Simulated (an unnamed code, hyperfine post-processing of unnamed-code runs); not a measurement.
# From spin density to shift: 29Si in LiVSi2O6

A spin-polarised calculation (DFT, PBEsol+U, plane-wave PAW, default files (PAW set soft_2), collinear spin, scalar-relativistic; the unnamed code) with all V moments parallel (S = 1 each) puts a spin density ρ↑ − ρ↓ of 0.1086 e/Å³, counted along the moments, at one Si nucleus (3 V through links of 121° (2) and 145° (1)). Take g = 2, spin-only moments and Θ = 0 K (a pure Curie law); γ/2π of 29Si is -8.4655 MHz/T.

**Task.** Find the contact field, the hyperfine constant and the contact shift at 298 K and 250 K, supposing that the crystal is a paramagnet with these local moments at both.

1. A spin density ρ_s carries a moment density μB ρ_s, and the contact field is B_c = (2μ₀/3) μB ρ_s. For 1 e/Å³ that is 7.769 T, so B_c = 0.8437 T.

2. With H = A S·I summed over the ions, A = γB_c/(2πS) = -8.4655 × 0.8437 / 1 = -7.14 MHz.

3. In a field B0 the paramagnet reaches only a fraction of saturation, M/M_sat = g μB (S + 1) B0 / [3 k_B (T − Θ)]. At 298 K this is 3.0054e-03 per tesla, or 2.83 % at 9.4 T.

4. The shift is that fraction of B_c over B0, so B0 drops out: δ = 0.8437 × 3.0054e-03 × 10⁶ = 2540 ppm at 298 K.

5. At 250 K it scales by (298 − Θ)/(250 − Θ) = 1.192, to 3020 ppm.

6. The sign says that the spin at the nucleus is parallel to the V moments, as where half-filled orbitals delocalise onto the site. Over this level and the 2 others of the session's ladder with the same moment and an open gap (any hybrids aside), the field runs from 0.820 to 0.958 T. Spin flips in this cell gave a rough Θ of -114 K, not relied on, which would scale the first shift by 0.72. Orbital and pseudocontact parts are not included.

Cost of the run (unnamed code, SCF and fields at the nuclei, PBEsol+U, spin-polarised, LiVSi2O6, 20 atoms, k-mesh 4×4×4, cutoff 420 eV): 18 s of wall time on 4 threads of Intel Xeon 6975P-C (Granite Rapids), shared host.

[Hosts, paths, dates, database ids (printed as entryN), source tags and the programs' standing remarks are cut or masked in the printed files.]
